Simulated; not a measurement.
## Polarisability and absorbance of two-dimensional NiH2S2 (model structure)

Aim: how much light one layer of NiH2S2 (model structure) absorbs, and at which energies. The cell was made here by substitution or stacking, whether or not such a phase is known.

Program: an electronic-structure code. Level of theory: DFT, PBE, plane-wave PAW, default files, scalar-relativistic, independent-particle optical response without local fields. Results are calculated unless marked as measured.

This is a report of a sequence of runs, with most program output left out.

## Step 1: Starting point

The cell holds 5 atoms: 1 Ni, 2 S and 2 H. Cell: a = 3.817 Å, b = 3.817 Å, c = 34.004 Å, α = 90.0°, β = 90.0°, γ = 120.0°. All O replaced by S in a single layer of NiH2O2. Vacuum lies along c. The height across the vacuum is the one that the program set for its solve, not the one typed.

## Step 2: Relaxation

The structure was built or cut out here, so it is relaxed before any spectrum is computed.

This step: DFT, PBE, plane-wave PAW, default files, scalar-relativistic, relaxation.

Input file input.yaml:

```yaml
crystal:
  lattice:
    - [3.81705585, 0.0, 0.0]
    - [-1.90852792, 3.30566733, 0.0]
    - [0.0, 0.0, 20.1794844]
  atoms:
    - { symbol: Ni, position: [0.33333333, 0.66666667, 0.5], spin: 1.0 }
    - { symbol: S, position: [0.0, 0.0, 0.55999102] }
    - { symbol: S, position: [0.66666667, 0.33333333, 0.44000898] }
    - { symbol: H, position: [0.0, 0.0, 0.62641862] }
    - { symbol: H, position: [0.66666667, 0.33333333, 0.37358138] }
  periodic: [true, true, false]
magnetization:
  spin_polarized: true
kpoints:
  mp_grid: { grid: [8, 8, 1] }
scf:
  occupations: { method: fermi_dirac, width: 0.05 }
hamiltonian:
  xc: pbe
  pseudopotentials: { kind: paw }
output:
  forces: true
  stress: true
relax:
  f_tol: 0.02
  max_steps: 50
  cell: {}
```

On the command line:

```
$ dft run input.yaml --threads 4 --pin off --max-ram 8192MiB --backend cpu --events-out ev --progress --plain --runs-dir out
```

It took 32 s on 4 threads of AMD EPYC 7R43, shared host; peak memory 0.93 GiB.

With the open boundary the program solves in a cell lengthened to 34.0 Å along the normal; volumes below are of that cell.

The steps of the relaxation:

| step | energy less that of the first step (eV) | largest force component (eV/Å) | volume (Å³) |
| --- | --- | --- | --- |
| 1 | 0.0000 | 1.2442 | 429.06 |
| 2 | -0.0873 | 0.2590 | 427.90 |
| 3 | -0.1449 | 0.1118 | 416.41 |
| 4 | -0.1654 | 0.0401 | 403.00 |
| 5 | -0.1670 | 0.0268 | 400.09 |
| 6 | -0.1670 | 0.0031 | 400.13 |
| 7* | -0.1647 | 0.0042 | 400.13 |

Relaxation steps marked * repeat the geometry before them on a plane-wave basis chosen anew for their cell, so energy and pressure can jump there.

Forces are held to the 12 operations that the run works with; a distortion that breaks them can't arise in this run.

| cell as run | before | after | change |
| --- | --- | --- | --- |
| a (Å) | 3.817 | 3.686 | -3.4 % |
| b (Å) | 3.817 | 3.686 | -3.4 % |

The atoms that moved most (Å, along periodic axes as changes of fractional coordinates times the final cell, across vacuum about the mean position):

| atom | dx | dy | dz | length |
| --- | --- | --- | --- | --- |
| S3 | 0.000 | 0.000 | 0.079 | 0.079 |
| S2 | 0.000 | 0.000 | -0.079 | 0.079 |
| H4 | 0.000 | 0.000 | -0.060 | 0.060 |
| H5 | 0.000 | 0.000 | 0.060 | 0.060 |

The relaxed structure:

```xyz
5
Lattice="3.6861 0.0000 0.0000 -1.8430 3.1922 0.0000 0.0000 0.0000 34.0043" Properties=species:S:1:pos:R:3
Ni    0.0000    2.1282   10.0897
S     0.0000    0.0000   11.2213
S     1.8430    1.0641    8.9582
H     0.0000    0.0000   12.5805
H     1.8430    1.0641    7.5990
```

The relaxation ends with a largest force component of 0.0042 eV/Å.

## Step 3: Ground state and bands

First the ground state: is it a metal or has it a gap?

This step: DFT, PBE, plane-wave PAW, default files, scalar-relativistic, ground state.

The cell differs from the one that the last finished run ended in (c 34.004 → 19.980 Å).

Input file input.yaml:

```yaml
crystal:
  lattice:
    - [3.6860908642, -2.8e-09, 0.0]
    - [-1.8430454297, 3.1922483305, 0.0]
    - [0.0, 0.0, 19.98]
  atoms:
    - { symbol: Ni, position: [0.3333333333, 0.6666666667, 0.5], spin: 1.0 }
    - { symbol: S, position: [0.0, 0.0, 0.5566356914] }
    - { symbol: S, position: [0.6666666667, 0.3333333333, 0.4433643086] }
    - { symbol: H, position: [0.0, 0.0, 0.6246639912] }
    - { symbol: H, position: [0.6666666667, 0.3333333333, 0.3753360088] }
magnetization:
  spin_polarized: true
kpoints:
  mp_grid: { grid: [8, 8, 1] }
  band_path:
    path:
      - [0.0, 0.0, 0.0]
      - [0.5, 0.0, 0.0]
      - [0.33333333, 0.33333333, 0.0]
      - [0.0, 0.0, 0.0]
    npoints: 20
scf:
  occupations: { method: fermi_dirac, width: 0.05 }
  n_extra_bands: 10
hamiltonian:
  xc: pbe
  pseudopotentials: { kind: paw }
output:
  forces: true
  stress: true
  populations: true
  write_bands: true
```

Elapsed: 6.4 s, on 4 threads; peak memory 0.77 GiB; 24 s of CPU time.

Read-outs, printed or worked out from the files:

* free energy: -7676.0141 eV
* Fermi energy: -0.5153 eV
* gap by band count: 0.2332 eV
* magnetization: 1.971 μB
* absolute magnetization: 2.046 μB
* site moments: 1.310, 0.05938, 0.05938, 0.005928, 0.005928 μB
* electrons: 32
* symmetry operations: 12
* gap on the path: 0.2279 eV

There is a gap, 0.23 eV on the path, so no carriers' term is needed.

Both spins together. The electronic bands at the labelled points (eV, zero at the Fermi level; v1 is the highest filled band, c1 the lowest empty one):

| point | v4 | v3 | v2 | v1 | c1 | c2 | c3 | c4 |
| --- | --- | --- | --- | --- | --- | --- | --- | --- |
| Γ | -1.16 | -1.16 | -0.11 | -0.11 | 1.18 | 1.18 | 1.92 | 2.04 |
| halfway | -1.50 | -1.34 | -1.28 | -0.19 | 0.21 | 1.11 | 2.77 | 2.89 |
| M | -1.76 | -1.69 | -1.67 | -0.14 | 0.16 | 1.16 | 3.54 | 3.56 |
| halfway | -1.65 | -1.60 | -1.53 | -0.73 | 0.25 | 0.66 | 3.82 | 4.00 |
| K | -1.59 | -1.59 | -1.32 | -1.32 | 0.32 | 0.32 | 4.10 | 4.10 |
| halfway | -1.56 | -1.30 | -0.93 | -0.78 | 0.47 | 0.62 | 3.06 | 3.22 |
| Γ | -1.16 | -1.16 | -0.11 | -0.11 | 1.18 | 1.18 | 1.92 | 2.04 |

## Step 4: Spectrum

With the density converged, the vertical transitions are summed over the zone.

This step: DFT, PBE, plane-wave PAW, default files, scalar-relativistic, independent-particle optical response without local fields.

input.yaml, the sections that differ from step 3:

```yaml
kpoints:
  mp_grid: { grid: [8, 8, 1] }
scf:
  occupations: { method: gaussian, width: 0.02 }
output:
  optics:
    e_range: [0, 15]
    de: 0.05
    sigma: 0.1
    nscf_kmesh: { grid: [12, 12, 1] }
    bands: { spectra_wanted_up_to: 15 }
# crystal, magnetization, hamiltonian: as in step 3
```

It took 36 s on 4 threads; peak memory 1.4 GiB; 2.3 min of CPU time.

This step gave:

| Quantity | Value |
| --- | --- |
| magnetization | 2 μB |
| absolute magnetization | 2.076 μB |
| site moments | 1.325, 0.06069, 0.06069, 0.006045, 0.006045 μB |
| static polarisability along x | 3.095 Å |
| onset (0.5 % absorbance, or the direct gap if higher) | 1.498 eV |
| strongest absorbance peak | 6.921 eV |
| peak absorbance | 15.38 % |
| least direct gap on the mesh | 1.498 eV |
| bands summed | 70 |
| spectra valid up to | 19.84 eV |
| program's estimate of the k-sum error in Im epsilon | 0.09 % |
| electrons in the f-sum | 15.66 |

The absorbance of the free sheet, E ∥ x or y has structure finer than the step of the table below, so its rows give means over 0.5 eV, whole bins alone (the curve runs from 0 to 15 eV). Peaks (eV: height): 2.25: 4.12, 3.20: 10.8, 6.90: 15.3, 9.45: 11.9, 10.65: 12.3, 14.10: 8.19.

The absorbance of the free sheet, E ∥ x or y by photon energy; means over each step:

| photon energy (eV) | absorbance of the free sheet, E ∥ x or y (%) |
| --- | --- |
| 1.0 | 2.5e-5 |
| 1.5 | 1.21 |
| 2.0 | 2.56 |
| 2.5 | 2.86 |
| 3.0 | 5.57 |
| 3.5 | 7.09 |
| 4.0 | 5.15 |
| 4.5 | 4.15 |
| 5.0 | 1.93 |
| 5.5 | 3.12 |
| 6.0 | 5.88 |
| 6.5 | 11.2 |
| 7.0 | 14.6 |
| 7.5 | 12.3 |
| 8.0 | 11.5 |
| 8.5 | 8.90 |
| 9.0 | 8.23 |
| 9.5 | 10.9 |
| 10.0 | 10.0 |
| 10.5 | 11.3 |
| 11.0 | 10.0 |
| 11.5 | 8.54 |
| 12.0 | 7.13 |
| 12.5 | 7.31 |
| 13.0 | 7.53 |
| 13.5 | 7.33 |
| 14.0 | 7.71 |
| 14.5 | 7.38 |

The Im polarisability per area, E ∥ x or y has structure finer than the step of the table below, so its rows give means over 0.5 eV, whole bins alone (the curve runs from 0 to 15 eV). Peaks (eV: height): 1.70: 2.53, 2.25: 3.00, 3.20: 5.95, 6.90: 4.16, 9.45: 2.25.

The Im polarisability per area, E ∥ x or y by photon energy; means over each step:

| photon energy (eV) | Im polarisability per area, E ∥ x or y (Å) |
| --- | --- |
| 1.0 | 3.1e-5 |
| 1.5 | 1.20 |
| 2.0 | 2.06 |
| 2.5 | 1.88 |
| 3.0 | 3.08 |
| 3.5 | 3.46 |
| 4.0 | 2.13 |
| 4.5 | 1.53 |
| 5.0 | 0.620 |
| 5.5 | 0.918 |
| 6.0 | 1.64 |
| 6.5 | 3.05 |
| 7.0 | 3.86 |
| 7.5 | 2.95 |
| 8.0 | 2.57 |
| 8.5 | 1.81 |
| 9.0 | 1.57 |
| 9.5 | 2.03 |
| 10.0 | 1.75 |
| 10.5 | 1.91 |
| 11.0 | 1.61 |
| 11.5 | 1.28 |
| 12.0 | 1.01 |
| 12.5 | 0.993 |
| 13.0 | 0.986 |
| 13.5 | 0.922 |
| 14.0 | 0.939 |
| 14.5 | 0.867 |

Table of Re polarisability per area, E ∥ x or y by photon energy:

| photon energy (eV) | Re polarisability per area, E ∥ x or y (Å) |
| --- | --- |
| 0.0 | 3.09 |
| 0.5 | 3.18 |
| 1.0 | 3.52 |
| 1.5 | 5.22 |
| 2.0 | 3.61 |
| 2.5 | 2.50 |
| 3.0 | 4.49 |
| 3.5 | 0.810 |
| 4.0 | 0.963 |
| 4.5 | 0.0167 |
| 5.0 | 1.10 |
| 5.5 | 2.11 |
| 6.0 | 2.38 |
| 6.5 | 1.93 |
| 7.0 | 0.753 |
| 7.5 | -0.279 |
| 8.0 | -0.738 |
| 8.5 | -0.322 |
| 9.0 | -0.137 |
| 9.5 | -0.377 |
| 10.0 | -0.336 |
| 10.5 | -0.307 |
| 11.0 | -1.00 |
| 11.5 | -0.740 |
| 12.0 | -0.945 |
| 12.5 | -0.664 |
| 13.0 | -0.624 |
| 13.5 | -0.726 |
| 14.0 | -0.643 |
| 14.5 | -0.859 |
| 15.0 | -0.886 |

## Step 5: Summary of results

| Property | Result |
| --- | --- |
| gap on the path | 0.228 eV |
| static polarisability along x | 3.09 Å |
| onset (0.5 % absorbance, or the direct gap if higher) | 1.50 eV |
| strongest absorbance peak | 6.92 eV |
| peak absorbance | 15.4 % |

In words: At this level (PBE, independent particles) the NiH2S2 sheet has a static in-plane polarisability of 3.09 Å and absorbs 4.1 % of green light at normal incidence. Lines 0.1 eV wide carry a tail of absorption under the direct gap, past the threshold already at 1.45 eV. In the base run the highest peak of the absorbance is 15.4 % of normally incident light, at 6.92 eV (E ∥ x, up to 15 eV). Excitons and phonon-assisted transitions are missing, and so are local fields; PBE gaps are as a rule too small, which pulls the onset down and the polarisability up. In the base run ε includes the program's bounded estimate of what the bands above those summed add. The magnetic state comes from one start and need not be the lowest. In the base run the cell is 20.0 Å high, and the in-plane polarisability is (ε − 1) times that height over 4π; a run in another cell uses its own height.

[Logs are printed without paths, hosts, clocks, repeated set-up lines and the standing remarks that a program may print on its own settings, such as how far it seeks lower states.]

[Hosts, paths, dates, database ids (printed as entryN), source tags and the programs' standing remarks are cut or masked in the printed files.]
